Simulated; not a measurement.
# Angle-resolved view of the (100) face of bcc Be (8-atom slab), part 2 of 2

Wanted: the bands by layer, the work function or ionisation potential, and valence spectra of the (100) face of bcc Be (8-atom slab).

DFT, PBEsol, plane-wave PAW, default files, scalar-relativistic.

So far, work function, upper face (eV): step 2 (relaxation) 3.35.

## Step 3: Layer-resolved bands, DOS and potential (continued)

Table of broadened DOS, unweighted empty DOS by E, zero at the Fermi level:

| E (eV) | broadened DOS, unweighted empty DOS (states/eV/cell) |
| --- | --- |
| -0.925 | 8.5e-6 |
| -0.825 | 6.7e-5 |
| -0.725 | 4.2e-4 |
| -0.625 | 0.00221 |
| -0.525 | 0.00947 |
| -0.425 | 0.0337 |
| -0.325 | 0.100 |
| -0.225 | 0.251 |
| -0.125 | 0.536 |
| -0.025 | 0.986 |
| 0.075 | 1.58 |
| 0.175 | 2.26 |
| 0.275 | 2.92 |
| 0.375 | 3.47 |
| 0.475 | 3.83 |
| 0.575 | 3.99 |
| 0.675 | 3.97 |
| 0.775 | 3.81 |
| 0.875 | 3.55 |
| 0.975 | 3.20 |
| 1.075 | 2.78 |
| 1.175 | 2.32 |
| 1.275 | 1.88 |
| 1.375 | 1.55 |

Recipe: projected DOS times atomic cross section and asymmetry factor (linear light, 54.7° from the polarisation), occupied states only, Fermi edge at 20 K, a Lorentzian width of 0.2 eV growing by 0.03 eV per eV of binding energy, and a resolution of 0.1 eV. Each atom is damped by exp[−depth/(λ cos θ)], θ = 0° from the normal, λ from the universal curve. Curves are cut 10 eV under the photon energy, above any shell that the free atom's threshold puts out of reach, or at the lower edge of the window: 11.2 eV at 21.2 eV, 13.7 eV at 40.8 eV, 13.7 eV at 1486.7 eV, 13.7 eV at 2984.3 eV and 13.7 eV at 5950 eV. A star in tables and legends marks shells that hold the states left over by the projection (38.3 % of the filled ones), a stand-in for orbitals that the files don't project on. Matrix elements of the solid and inelastic losses aren't modelled, nor non-dipole terms, which matter above 3 keV.

How the area divides among the shells (%):

| shell | 21.2 eV | 40.8 eV | 1486.7 eV | 2984.3 eV | 5950 eV |
| --- | --- | --- | --- | --- | --- |
| Be 2s | 71.1 | 85.4 | 99.5 | 99.8 | 99.9 |
| Be 2p* | 28.9 | 14.6 | 0.5 | 0.2 | 0.1 |

Cross sections used, in Mb an electron:

| shell | 21.2 eV | 40.8 eV | 1486.7 eV | 2984.3 eV | 5950 eV |
| --- | --- | --- | --- | --- | --- |
| Be 2s | 0.70 | 0.29 | 4.6e-5 | 5.4e-6 | 6.0e-7 |
| Be 2p* | 0.45 | 0.080 | 3.4e-7 | 2.0e-8 | 1.1e-9 |

Regions along c: top from 12.5 to 19.3 Å, middle from 9.6 to 12.1 Å.

States with weight above 0.08 nearest the zero at M of the zone, within the window kept, -7.9 to 2.2 eV (levels that the program groups as degenerate share a row):

| E (eV) | weight, total | weight, top | weight, middle |
| --- | --- | --- | --- |
| -4.78 | 2.00 | 0.47 | 0.87 |
| -3.87 | 2.00 | 0.88 | 0.14 |
| -2.37 | 2.00 | 0.67 | 0.64 |
| -0.28 | 2.00 | 0.69 | 0.41 |
| 0.54 | 2.00 | 0.72 | 0.48 |
| 0.62 | 2.00 | 0.55 | 0.71 |
| 0.72 | 2.00 | 0.46 | 0.82 |

States with weight above 0.08 nearest the zero at Γ of the zone, within the window kept, -7.9 to 2.2 eV (levels that the program groups as degenerate share a row):

| E (eV) | weight, total | weight, top | weight, middle |
| --- | --- | --- | --- |
| -6.11 | 1.00 | 0.40 | 0.18 |
| -4.07 | 1.00 | 0.38 | 0.18 |
| -2.01 | 1.00 | 0.40 | 0.15 |
| 0.10 | 1.00 | 0.43 | 0.12 |
| 2.11 | 1.00 | 0.33 | 0.18 |

States with weight above 0.08 nearest the zero at X of the zone, within the window kept, -7.9 to 2.2 eV (levels that the program groups as degenerate share a row):

| E (eV) | weight, total | weight, top | weight, middle |
| --- | --- | --- | --- |
| -7.39 | 2.00 | 0.45 | 0.91 |
| -6.73 | 2.00 | 0.85 | 0.15 |
| -5.77 | 2.00 | 0.55 | 0.81 |
| -4.31 | 2.00 | 0.87 | 0.15 |
| 0.35 | 2.00 | 0.91 | 0.15 |
| 2.07 | 2.00 | 0.56 | 0.70 |

The largest force component on a free atom is 0.057 eV/Å, a little over the usual target of 0.03 eV/Å. The work function differs by 0.04 eV from that of the relaxation's coarser mesh, a measure of the mesh error. At the Fermi level the DOS is 0.86 states/eV a cell.

## Step 4: Other settings

This step: DFT, PBEsol, plane-wave PAW, default files, scalar-relativistic; changed: basis.ecutwfc = "800 eV", hamiltonian.pseudopotentials = {"kind": "paw", "source": "dft"}, scf.initial_density.chi_scale = 0.0.

Some settings are changed to see whether the read-outs move.

File input.yaml:

```yaml
crystal:
  lattice:
    - [2.5062419026, 0.0, 0.0]
    - [0.0, 2.5062419026, 0.0]
    - [0.0, 0.0, 21.7718466591]
  atoms:
    - { symbol: Be, position: [1.0, 1.0, 0.6982047959] }
    - { symbol: Be, position: [0.5, 0.5, 0.6436678971] }
    - { symbol: Be, position: [1.0, 1.0, 0.5860676281] }
    - { symbol: Be, position: [0.5, 0.5, 0.528778472] }
    - { symbol: Be, position: [1.0, 1.0, 0.471221528] }
    - { symbol: Be, position: [0.5, 0.5, 0.4139323719] }
    - { symbol: Be, position: [1.0, 1.0, 0.3563321029] }
    - { symbol: Be, position: [0.5, 0.5, 0.3017952041] }
kpoints:
  mp_grid: { grid: [14, 14, 1] }
scf:
  occupations: { method: fermi_dirac, width: 0.05 }
  n_extra_bands: 8
  initial_density: { chi_scale: 0.0 }
hamiltonian:
  xc: pbesol
  pseudopotentials: { kind: paw, source: dft }
output:
  forces: true
  write_potential: true
  volumetric_format: []
  dos:
    projected: true
    de: 0.05
    e_range: [-30, 12]
    method: { smearing: { sigma: 0.15, scheme: gaussian } }
basis:
  ecutwfc: "800 eV"
```

The run is started by

```bash
dft run input.yaml --threads 2 --pin off --max-ram 4096MiB --backend cpu --events-out ev --progress --plain --runs-dir out
```

Elapsed: 15 s, on 2 threads of Arm Neoverse V1, shared host; peak memory 0.7 GiB.

Numbers from this step:

```yaml
free_energy: -3194.0624 eV
energy_at_zero_smearing: -3194.0593 eV
smearing_term_ts: 0.006257 eV
fermi_energy: 2.754 eV
share_of_occupied_states_in_no_projected_shell: 0.3895 of the occupied states in the window
dos_at_the_fermi_level: 0.857 states/eV/cell
work_function_upper_face: 3.311 eV
work_function_lower_face: 3.311 eV
```

The two runs compared:

| quantity | this run | base run | difference |
| --- | --- | --- | --- |
| work function, upper face (eV) | 3.3111 | 3.3129 | -0.00180 |
| work function, lower face (eV) | 3.3111 | 3.3129 | -0.00180 |
| DOS at the Fermi level (states/eV/cell) | 0.857 | 0.8639 | -0.00690 |

The work function move by 0.00 eV at most against the base run, so this change doesn't matter for them.

## Step 5: Results

```yaml
work_function: 3.31 eV
```

**Reading.** The Fermi level of the (100) face of bcc Be (8-atom slab) lies 3.31 eV below the vacuum. No level with weight over 0.3 between −3.0 and 2.2 eV at the labelled points has over 36 % of its weight in the top region and under 6 % in the middle, the test used here for a surface state; levels near these limits can still be surface states of a thicker slab. At 21.2 eV the valence spectrum has its highest listed peaks within 10.8 eV at 1.8 eV (Be 2p*), 3.8 eV (Be 2s), 5.3 eV (Be 2s), 6.6 eV (Be 2s) and 7.4 eV (Be 2s). At 1486.7 eV the valence spectrum has its highest listed peaks within 13 eV at 4.5 eV (Be 2s), 5.4 eV (Be 2s), 5.8 eV (Be 2s), 6.6 eV (Be 2s) and 7.4 eV (Be 2s). The shell named is the one with most of the intensity, cross sections included, not always the one with most states there. The structure comes from a computed Materials Project entry, not from a measurement. Small or evenly spaced maxima in the DOS and spectra can be ripples of the k-mesh or the slab's few quantum-well levels. The slab's own atoms span 8.6 Å, so bulk bands appear as a few quantum-well levels, and states of the two faces can mix.

[Logs are printed without paths, hosts, clocks, repeated set-up lines and the standing remarks that a program may print on its own settings, such as how far it seeks lower states.]

[Hosts, paths, dates, database ids (printed as entryN), source tags and the programs' standing remarks are cut or masked in the printed files.]

[Maps of the electrostatic potential energy from the program leave out the sawtooth potential of an applied field or a dipole correction, so their vacuum need not be flat; work functions include it.]
